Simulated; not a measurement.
**Sensitivity of the G0W0 gap of Ta2O5 (Pmmm)**

A base run on Ta2O5 (Pmmm), then changed inputs.

Main program and level: unnamed code; G0W0 on LDA, plane waves, PAW; PAW set soft_1.

### Step 1. The structure

The structure is orthorhombic, space group Pmmm (No. 47). The conventional cell has a = 3.677 Å, b = 3.897 Å, c = 6.217 Å, α = 90.00°, β = 90.00°, γ = 90.00°. Nearest to Ta lie 6 O at 1.95 to 2.15 Å. Nearest to Ta lie 6 O at 1.84 to 2.00 Å. O has 3 Ta at 2.00 to 2.15 Å nearest. Nearest to O lie 2 Ta at 1.95 Å. O has 2 Ta at 1.84 Å nearest. Nearest to O lie 2 Ta at 1.95 Å. Farther neighbours and most contacts between anions are not listed.

Geometry: measured cell, ions relaxed with LDA. The runs that relaxed it are not among those shown. Spin-orbit coupling is left out unless a step names it.

### Step 2. The base run: 4×4×2 mesh, 202 empty bands, screening to 100 eV, PAW set soft_1 files

G0W0 replaces the xc potential by the self-energy, built once from these orbitals. Only a window of levels is corrected, while the sums run over the empty bands that the input names. This step takes PAW set soft_1 files.

Input file input.yaml:

```yaml
crystal:
  lattice:
    - [3.677, 0.0, 0.0]
    - [0.0, 3.897, 0.0]
    - [0.0, 0.0, 6.217]
  atoms:
    - { symbol: Ta, position: [0.5, 0.0, 0.5] }
    - { symbol: Ta, position: [0.0, 0.0, 0.0] }
    - { symbol: O, position: [0.0, 0.0, 0.3219126261] }
    - { symbol: O, position: [0.0, 0.0, 0.6780873739] }
    - { symbol: O, position: [0.5, 0.5, 0.5] }
    - { symbol: O, position: [0.5, 0.0, 0.0] }
    - { symbol: O, position: [0.0, 0.5, 0.0] }
kpoints:
  mp_grid: { grid: [4, 4, 2] }
hamiltonian:
  xc: lda
  pseudopotentials: { kind: paw, paw: { folder: soft_1 }, xc_functional: pbe }
scf:
  occupations: { method: fixed }
gw:
  n_empty_bands: 202
  ecut_chi: 100
  qp_bands: [v2, c2]
  qp_kpoints: band_edges
  screening: { model: contour_deformation }
```

Run with:

```sh
> dft run input.yaml --threads 3 --pin off --max-ram 92160MiB --backend cuda --events-out ev --progress --plain --runs-dir out --devices 1 --max-vram 13GiB
```

Numbers of over 12 decimals in the logs are rounded to 6 here.

What it wrote:

```text
GPUs: using 1 of 1 available (devices: 1).
Engine: dft, x86_64-unknown-linux-gnu
Pseudopotentials: kind: paw
Pseudopotential: Ta, paw, valence charge 13, recommended cutoff 420 eV (normal), soft_1/Ta.paw
Pseudopotential: O, paw, valence charge 6, recommended cutoff 420 eV (normal), soft_1/O.paw
Functional definition: SPW92
  exchange = slater_x
  correlation = pw_c
device memory: the entry about to start is reckoned to put 1.3 GiB on a device that reports 35.7 GiB free (of which the cap on the GPU budget leaves the run 13.0 GiB)
GPU FFT provider: cuFFT
GPU libraries: cuBLAS 13.8.2, cuFFT 12.4.0, cuSOLVER 12.3.4
Crystal: 7 atoms, lattice volume = 89.085 Å³
Basis set: ecut = 420 eV, 1749 PW (Γ)
Bands: 35, of which v1, the nominal top of the filled ones, is band 28 counted from 1 (27 counted from 0)
Symmetry: 8 space group operations
Space group: Pmmm (ITA 47), of the structure as read, at distance tolerance 4.5e-5 Å
k-points: 18 of 32
Non-local potential: Ta, projectors of the file, l = 0: 3, l = 1: 2, l = 2: 2, l = 3: 1
Non-local potential: O, projectors of the file, l = 0: 2, l = 1: 2, l = 2: 1
PAW form: soft (Blöchl's): semilocal exchange-correlation on the pseudo side does not see the compensation charge
PAW frozen core: Ta, regenerated for the run's functional, and the local potential with it (the file was generated under x = pbe(κ = 0.804, μ = 0.219515), c = pbe(β = 0.066725))
PAW frozen core: O, regenerated for the run's functional, and the local potential with it (the file was generated under x = pbe(κ = 0.804, μ = 0.219515), c = pbe(β = 0.066725))
PAW one-centre angular grid: Ta, 590 points (default); XC on 64 Gauss nodes
PAW one-centre angular grid: O, 110 points (default); XC on 64 Gauss nodes
Initial density: superposition of atomic densities (chi_scale 0.1, normalization cell, long waves kept (reshape's long-wave potential 0.02 eV rms))
Initial wavefunctions: pseudopotential atomic-orbital guess
GPU buffer pool allocated for 30375 grid points (all kernels)
GPU transforms: local potential and band sums: pruned to the plane-wave sphere, on 25×27×45
Functional: x = slater, c = lda
SCF iter   1: F=—  HF=-22149.410162 eV  |F-HF|=—  |Δ(HF+E_count)|=         —  Δρ=7.26e-2  dr2=4.81e0  ethr=3.10e-3  ⟨swp⟩=3.9  Hψ=2257  notcnv=0  defer=51
preconditioner: auto → Resta (q_TF=auto, 2.525 Å⁻¹)  ε∞=5.9  [insulator: Δε(μ)=2.418 eV  Ē_g=11.243 eV  n_scr=20 (ndim 8)  ℏωp=24.9 eV  f_vac=0.012  ε∞_Penn≈5.9]
SCF iter   2: F=—  HF=-22148.415034 eV  |F-HF|=—  |Δ(HF+E_count)|=   9.95e-1  Δρ=3.79e-2  dr2=9.63e-1  ethr=3.10e-3  ⟨swp⟩=2.0  Hψ=1174  notcnv=0  defer=67
SCF iter   3: F=—  HF=-22148.179547 eV  |F-HF|=—  |Δ(HF+E_count)|=   2.35e-1  Δρ=1.63e-2  dr2=2.83e-1  ethr=1.72e-3  ⟨swp⟩=2.0  Hψ=855  notcnv=0  defer=81
[...]
E_paw        = -16875.547024  (= ΣΔE_a)
  E_vpaw       = -438.495924  (= ΣTr[D̂ρ^β])
  E_aug_tail   = 0.004152  (compensation charges beyond the density's cutoff)
  E_ewald      = -3789.445958
  E_core_change = 1.002601  (= ΣΔE_core)
  E_smearing   = -0.000000  (= −TS)
  E_closure    = 0.000000  (closes the sum)
  Σ components = -22148.107616   (vs F -22148.107616, Δ=0.00e0)
--- Band table (eV; the first three rows and the last of 18) ---
  k-point 0: bands = [... 24 lower, 7.2069, 7.8752, 7.8795, 8.0694, 9.0353, 9.4857, 9.9023, 10.8133, ... 3 higher]
  k-point 1: bands = [... 24 lower, 6.6778, 7.4276, 7.8492, 8.0648, 9.5044, 9.9516, 10.2189, 10.9535, ... 3 higher]
  k-point 2: bands = [... 24 lower, 6.5997, 7.2269, 7.4380, 7.7676, 9.1780, 10.8417, 11.0853, 11.2278, ... 3 higher]
  k-point 17: bands = [... 24 lower, 5.5425, 6.2569, 7.8494, 8.7401, 9.5806, 12.0074, 12.1177, 12.9439, ... 3 higher]
--- G₀W₀: contour deformation, 9 samples at zero and on the imaginary axis and 1 off it, 32 q-points, 202 empty bands' worth ---
  eigenvalues of the whole cell's RPA ε∞ on this k-mesh (on a slab, of 1 + 4πα/V) = 6.9001, 7.4760, 12.2950; static W/v taken at q = 0 is 0.116899
  gw.qp_kpoints: band_edges: 12 of 18 stored k-points solved, in 1 pass; an edge of the gap read off the rows below is read off those points alone
    valence top: of the k-points left out ik 11 came nearest to being solved in a further pass, in band 28 (counted from 1, as in the quasiparticle table): it holds the edge there only if its correction is more favourable than any solved in that band by at least 0.556 eV; those differ by 0.104 eV
    conduction bottom: of the k-points left out ik 15 came nearest to being solved in a further pass, in band 29 (counted from 1, as in the quasiparticle table): it holds the edge there only if its correction is more favourable than any solved in that band by at least 0.579 eV; those differ by 0.111 eV
  `?` marks the rows in doubt; gw_qp.tsv's column doubts and the gw_qp event give each row's grounds
    ik  band        ε_KS         Σx   Σc(E_QP)       V_xc       Z   E_QP_lin       E_QP  E_QP is
     0    27      7.8795   -26.0643     4.6756   -21.3411  0.6796     7.8319     7.8319  root
     0    28      8.0694   -26.2118     4.9858   -21.1083  0.6682     7.9491     7.9517  root
     0    29      9.0353   -11.1342    -5.3294   -17.4170  0.7210     9.9670     9.9887  root
     0    30      9.4857   -13.4201    -4.8163   -19.2982  0.7372    10.5200    10.5475  root
     1    27      7.8492   -27.6852     4.8403   -22.7107  0.6959     7.7113     7.7150  root
     1    28      8.0648   -26.2122     4.9901   -21.1038  0.6685     7.9437     7.9465  root
     1    29      9.5044   -13.4404    -4.8517   -19.3564  0.7362    10.5418    10.5687  root
     1    30      9.9516   -13.2234    -5.2885   -19.5022  0.6884    10.9045    10.9418  root
[...]
8    28      7.9824   -25.6416     5.0140   -20.4985  0.6567     7.8742     7.8534  root ?
[...]
17    27      7.8494   -25.9778     4.8640   -21.0783  0.6760     7.8139     7.8139  root
    17    28      8.7401   -26.4093     4.9726   -21.3700  0.6792     8.6729     8.6734  root
    17    29      9.5806   -12.7095    -5.8034   -19.5674  0.6926    10.5963    10.6351  root
    17    30     12.0074   -15.9362    -5.0655   -22.1947  0.7142    13.1618    13.2004  root
[key lines of the parts left out:]
SCF converged after 12 iterations
Free energy (F): -22148.107616 eV
Fermi energy:    8.740122 eV
```

The job ended after 36 s (1 × NVIDIA H100 80GB HBM3 (shared by 6 runs) with 3 threads of AMD EPYC 7R13 (Zen 3), shared host; peak memory 1.3 GiB).

The column dr2 measures how far the density is from self-consistency, as an energy; F and HF (Harris–Foulkes) agree once it is small.

Numbers from this step:

- bands summed: 230
- RPA ε∞ on this mesh (eigenvalues): 6.900, 7.476, 12.30
- plane waves in the screening matrix: 193
- q-points in the mesh: 32
- G0W0 gap on the mesh: 1.241 eV
- k of the valence top: -0.5, -0.5, 0
- k of the conduction bottom: -0.5, 0, 0
- starting gap on the mesh: 0.1975 eV
- Z at the valence top: 0.6793
- Z at the conduction bottom: 0.7334
- least direct G0W0 gap on the computed points: 1.389 eV

The gap on the mesh goes from 0.20 eV to 1.24 eV, a correction of +1.04 eV. Between the two edge states, bare exchange in place of the xc potential would open the gap by 10.70 eV, and correlation takes back 9.66 eV.

### Step 3. Variant: potentials

Other atomic data (norm-conserving) test the pseudisation: the cutoff goes from 420 to 1142.88 eV, with the same valence electrons.

This step: G0W0 on LDA, plane waves, norm-conserving pseudopotentials.

input.yaml: that of step 2 with these lines changed.

```diff
@@ -17,3 +17,3 @@
   xc: lda
-  pseudopotentials: { kind: paw, paw: { folder: soft_1 }, xc_functional: pbe }
+  pseudopotentials: { kind: nc }
 scf:
```

What it wrote:

```text
GPUs: using 1 of 1 available (devices: 1).
[...]
GPU FFT provider: cuFFT
GPU libraries: cuBLAS 13.8.2, cuFFT 12.4.0, cuSOLVER 12.3.4
Crystal: 7 atoms, lattice volume = 89.085 Å³
Basis set: ecut = 1142.878222 eV, 7815 PW (Γ)
Bands: 35, of which v1, the nominal top of the filled ones, is band 28 counted from 1 (27 counted from 0)
Symmetry: 8 space group operations
[...]
k-points: 18 of 32
[...]
GPU buffer pool allocated for 145800 grid points (all kernels)
[...]
SCF iter   1: F=—  HF=-5801.442230 eV  |F-HF|=—  |Δ(HF+E_count)|=         —  Δρ=8.12e-2  dr2=5.95e0  ethr=3.10e-3  ⟨swp⟩=4.9  Hψ=2509  notcnv=0  defer=76
[...]
SCF iter  11: F=-5799.576241 eV  HF=-5799.576241 eV  |F-HF|=6.01e-9  |Δ(HF+E_count)|=   1.18e-7  Δρ=5.60e-6  dr2=2.31e-8  ethr=1.79e-10  ⟨swp⟩=9.5  Hψ=2528  notcnv=0
SCF 1 converged in 11 iterations: F = -5799.576241 eV  dr2 = 2.31e-8
[...]
0    27      7.8570   -25.9975     4.6846   -21.2535  0.6866     7.7973     7.7976  root
     0    28      8.0486   -26.1021     4.9916   -20.9830  0.6746     7.9184     7.9211  root
     0    29      9.0393   -11.0658    -5.3920   -17.3963  0.7287     9.9715     9.9778  root
     0    30      9.4730   -13.3515    -4.8954   -19.2852  0.7444    10.5012    10.5113  root
     1    27      7.8034   -27.6331     4.8504   -22.6424  0.7033     7.6600     7.6631  root
     1    28      8.0442   -26.1027     4.9957   -20.9787  0.6746     7.9130     7.9159  root
     1    29      9.4917   -13.3713    -4.9309   -19.3431  0.7430    10.5226    10.5326  root
     1    30      9.9466   -13.1402    -5.3584   -19.4672  0.6977    10.9049    10.9151  root
[...]
17    27      7.8353   -26.0291     4.8687   -21.1086  0.6826     7.7832     7.7835  root
    17    28      8.7230   -26.4692     4.9805   -21.4031  0.6861     8.6367     8.6375  root
    17    29      9.5854   -12.6491    -5.8824   -19.5560  0.7024    10.6006    10.6098  root
    17    30     12.0003   -15.8615    -5.1469   -22.1770  0.7224    13.1540    13.1690  root
[key lines of the parts left out:]
SCF converged after 11 iterations
Free energy (F): -5799.576241 eV
Fermi energy:    8.722989 eV
```

It took 30 s on 1 × NVIDIA H100 80GB HBM3 (shared by 6 runs) with 3 threads; peak memory 1.7 GiB.

The G0W0 gap on the mesh is 1.252 eV.

Against the base:

| setting | base | variant |
| --- | --- | --- |
| files | PAW set soft_1 | norm-conserving |

| quantity | variant | base |
| --- | --- | --- |
| starting gap on the mesh | 0.209 | 0.198 |
| G0W0 gap on the mesh | 1.252 | 1.241 |
| least direct G0W0 gap on the computed points | 1.404 | 1.389 |
| Z at the valence top | 0.686 | 0.679 |
| Z at the conduction bottom | 0.741 | 0.733 |

### Step 4. Variant: potentials

This step: G0W0 on LDA, plane waves, PAW.

input.yaml: that of step 3 with these lines changed.

```diff
@@ -17,3 +17,3 @@
   xc: lda
-  pseudopotentials: { kind: nc }
+  pseudopotentials: { kind: paw, source: dft }
 scf:
```

What it wrote:

```text
GPUs: using 1 of 1 available (devices: 1).
[...]
GPU FFT provider: cuFFT
GPU libraries: cuBLAS 13.8.2, cuFFT 12.4.0, cuSOLVER 12.3.4
Crystal: 7 atoms, lattice volume = 89.085 Å³
Basis set: ecut = 930 eV, 5767 PW (Γ)
Bands: 51, of which v1, the nominal top of the filled ones, is band 42 counted from 1 (41 counted from 0)
Symmetry: 8 space group operations
[...]
k-points: 18 of 32
[...]
GPU buffer pool allocated for 145800 grid points (all kernels)
[...]
SCF iter   1: F=—  HF=-35845.013439 eV  |F-HF|=—  |Δ(HF+E_count)|=         —  Δρ=8.42e-2  dr2=5.28e0  ethr=3.10e-3  ⟨swp⟩=3.9  Hψ=2962  notcnv=0  defer=90
[...]
SCF iter  11: F=-35842.942392 eV  HF=-35842.942392 eV  |F-HF|=1.58e-8  |Δ(HF+E_count)|=   1.55e-7  Δρ=1.02e-5  dr2=7.89e-8  ethr=1.19e-10  ⟨swp⟩=10.5  Hψ=3490  notcnv=0
SCF 1 converged in 11 iterations: F = -35842.942392 eV  dr2 = 7.89e-8
[...]
0    41      9.6321   -28.1425     4.9214   -23.0736  0.7040     9.4808     9.4845  root
     0    42      9.8216   -26.5567     4.9973   -21.4277  0.6771     9.6872     9.6899  root
     0    43     10.7751   -11.1052    -5.3628   -17.3865  0.7285    11.6867    11.6937  root
     0    44     11.2217   -13.3868    -4.8535   -19.2680  0.7439    12.2391    12.2494  root
     1    41      9.6052   -27.9990     4.8531   -23.0005  0.7041     9.4562     9.4598  root
     1    42      9.8174   -26.5568     5.0017   -21.4223  0.6770     9.6819     9.6846  root
     1    43     11.2410   -13.4075    -4.8899   -19.3278  0.7428    12.2616    12.2715  root
     1    44     11.6945   -13.1955    -5.3284   -19.4778  0.6974    12.6357    12.6483  root
[...]
17    41      9.5757   -25.9798     4.8618   -21.0740  0.6828     9.5314     9.5316  root
    17    42     10.4645   -26.4099     4.9707   -21.3636  0.6862    10.3884    10.3890  root
    17    43     11.3283   -12.6880    -5.8490   -19.5474  0.7016    12.3298    12.3386  root
    17    44     13.7533   -15.8777    -5.1139   -22.1534  0.7222    14.9003    14.9151  root
[key lines of the parts left out:]
SCF converged after 11 iterations
Free energy (F): -35842.942392 eV
Fermi energy:    10.464492 eV
```

It took 33 s on 1 × NVIDIA H100 80GB HBM3 (shared by 6 runs) with 3 threads; peak memory 1.7 GiB; 51 s of CPU time.

The G0W0 gap on the mesh is 1.230 eV.

Against the base:

| setting | base | variant |
| --- | --- | --- |
| files | PAW set soft_1 | hard PAW |

| quantity | variant | base |
| --- | --- | --- |
| starting gap on the mesh | 0.211 | 0.198 |
| G0W0 gap on the mesh | 1.230 | 1.241 |
| least direct G0W0 gap on the computed points | 1.375 | 1.389 |
| Z at the valence top | 0.686 | 0.679 |
| Z at the conduction bottom | 0.740 | 0.733 |

### Step 5. Variant: frequency model

A plasmon pole stands in for the full frequency dependence of the screening; this run shows what that costs in accuracy.

This step: G0W0 on LDA, plane waves, PAW; PAW set soft_1.

input.yaml: that of step 4 with these lines changed.

```diff
@@ -17,3 +17,3 @@
   xc: lda
-  pseudopotentials: { kind: paw, source: dft }
+  pseudopotentials: { kind: paw, paw: { folder: soft_1 }, xc_functional: pbe }
 scf:
@@ -25,2 +25,2 @@
   qp_kpoints: band_edges
-  screening: { model: contour_deformation }
+  screening: { model: godby_needs }
```

What it wrote:

```text
GPUs: using 1 of 1 available (devices: 1).
[...]
GPU FFT provider: cuFFT
GPU libraries: cuBLAS 13.8.2, cuFFT 12.4.0, cuSOLVER 12.3.4
Crystal: 7 atoms, lattice volume = 89.085 Å³
Basis set: ecut = 420 eV, 1749 PW (Γ)
Bands: 35, of which v1, the nominal top of the filled ones, is band 28 counted from 1 (27 counted from 0)
Symmetry: 8 space group operations
[...]
k-points: 18 of 32
[...]
GPU buffer pool allocated for 30375 grid points (all kernels)
[...]
SCF iter   1: F=—  HF=-22149.410162 eV  |F-HF|=—  |Δ(HF+E_count)|=         —  Δρ=7.26e-2  dr2=4.81e0  ethr=3.10e-3  ⟨swp⟩=3.9  Hψ=2257  notcnv=0  defer=51
[...]
SCF iter  12: F=-22148.107616 eV  HF=-22148.107616 eV  |F-HF|=5.35e-10  |Δ(HF+E_count)|=   4.48e-8  Δρ=2.09e-6  dr2=4.74e-9  ethr=1.79e-10  ⟨swp⟩=1.1  Hψ=1596  notcnv=0
SCF 1 converged in 12 iterations: F = -22148.107616 eV  dr2 = 4.74e-9
[...]
0    27      7.8795   -26.0643     4.7367   -21.3411  0.7692     7.8930     7.8930  root
     0    28      8.0694   -26.2118     5.0266   -21.1083  0.7705     7.9924     7.9924  root
     0    29      9.0353   -11.1342    -5.2655   -17.4170  0.8124    10.0599    10.0527  root
     0    30      9.4857   -13.4201    -4.7784   -19.2982  0.8178    10.5911    10.5854  root
     1    27      7.8492   -27.6852     4.9048   -22.7107  0.7765     7.7795     7.7796  root
     1    28      8.0648   -26.2122     5.0303   -21.1038  0.7706     7.9867     7.9866  root
     1    29      9.5044   -13.4404    -4.8109   -19.3564  0.8175    10.6154    10.6095  root
     1    30      9.9516   -13.2234    -5.1282   -19.5022  0.7751    11.0548    11.1022  root
[...]
17    27      7.8494   -25.9778     4.9257   -21.0783  0.7632     7.8756     7.8756  root
    17    28      8.7401   -26.4093     5.0569   -21.3700  0.7655     8.7577     8.7577  root
    17    29      9.5806   -12.7095    -5.6715   -19.5674  0.7944    10.7466    10.7670  root
    17    30     12.0074   -15.9362    -4.9679   -22.1947  0.8100    13.3140    13.2979  root
[key lines of the parts left out:]
SCF converged after 12 iterations
Free energy (F): -22148.107616 eV
Fermi energy:    8.740122 eV
```

The job ended after 36 s (1 × NVIDIA H100 80GB HBM3 (shared by 6 runs) with 3 threads; peak memory 1.3 GiB; 69 s of CPU time).

The G0W0 gap on the mesh is 1.187 eV.

Against the base:

| setting | base | variant |
| --- | --- | --- |
| frequency model | contour deformation | plasmon pole |

| quantity | variant | base |
| --- | --- | --- |
| starting gap on the mesh | 0.198 | 0.198 |
| G0W0 gap on the mesh | 1.187 | 1.241 |
| least direct G0W0 gap on the computed points | 1.365 | 1.389 |
| Z at the valence top | 0.766 | 0.679 |
| Z at the conduction bottom | 0.817 | 0.733 |

### Step 6. What came out

| Quantity | Value |
| --- | --- |
| base | 1.24 eV, 36 s |
| potentials | 1.25 eV, 30 s |
| potentials | 1.23 eV, 33 s |
| frequency model | 1.19 eV, 36 s |

Potentials: the gap moves by +0.01 eV (the plane-wave cutoff goes from 420 to 1142.88 eV). Potentials: the gap moves by −0.01 eV (the plane-wave cutoff goes from 420 to 930 eV). Frequency model: the gap moves by −0.05 eV. All runs here use a coarse mesh and modest cutoffs; they test settings and are not final values. The 4×4×2 mesh is coarse for this cell (its supercell is 12 Å along the shortest edge). The RPA ε∞ on it, from the LDA start, is 6.90, 7.48 and 12.30; such meshes misread the long-range screening, most where the gap is narrow. The many-body steps are scalar-relativistic: spin-orbit coupling is not in them.

[Paths, hosts, dates, memory and timing lines, banners, echoed tables and standing remarks are left out of the program output.]

[Logs are printed without paths, hosts, clocks, repeated set-up lines and the standing remarks that a program may print on its own settings, such as how far it seeks lower states.]

[Runs of the session that timed out or met a known fault of the program may be left out.]

[Cells called generated may have been cut or substituted from an entry of the Crystallography Open Database or the Materials Project.]

[Hosts, paths, dates, database ids (printed as entryN), source tags and the programs' standing remarks are cut or masked in the printed files.]
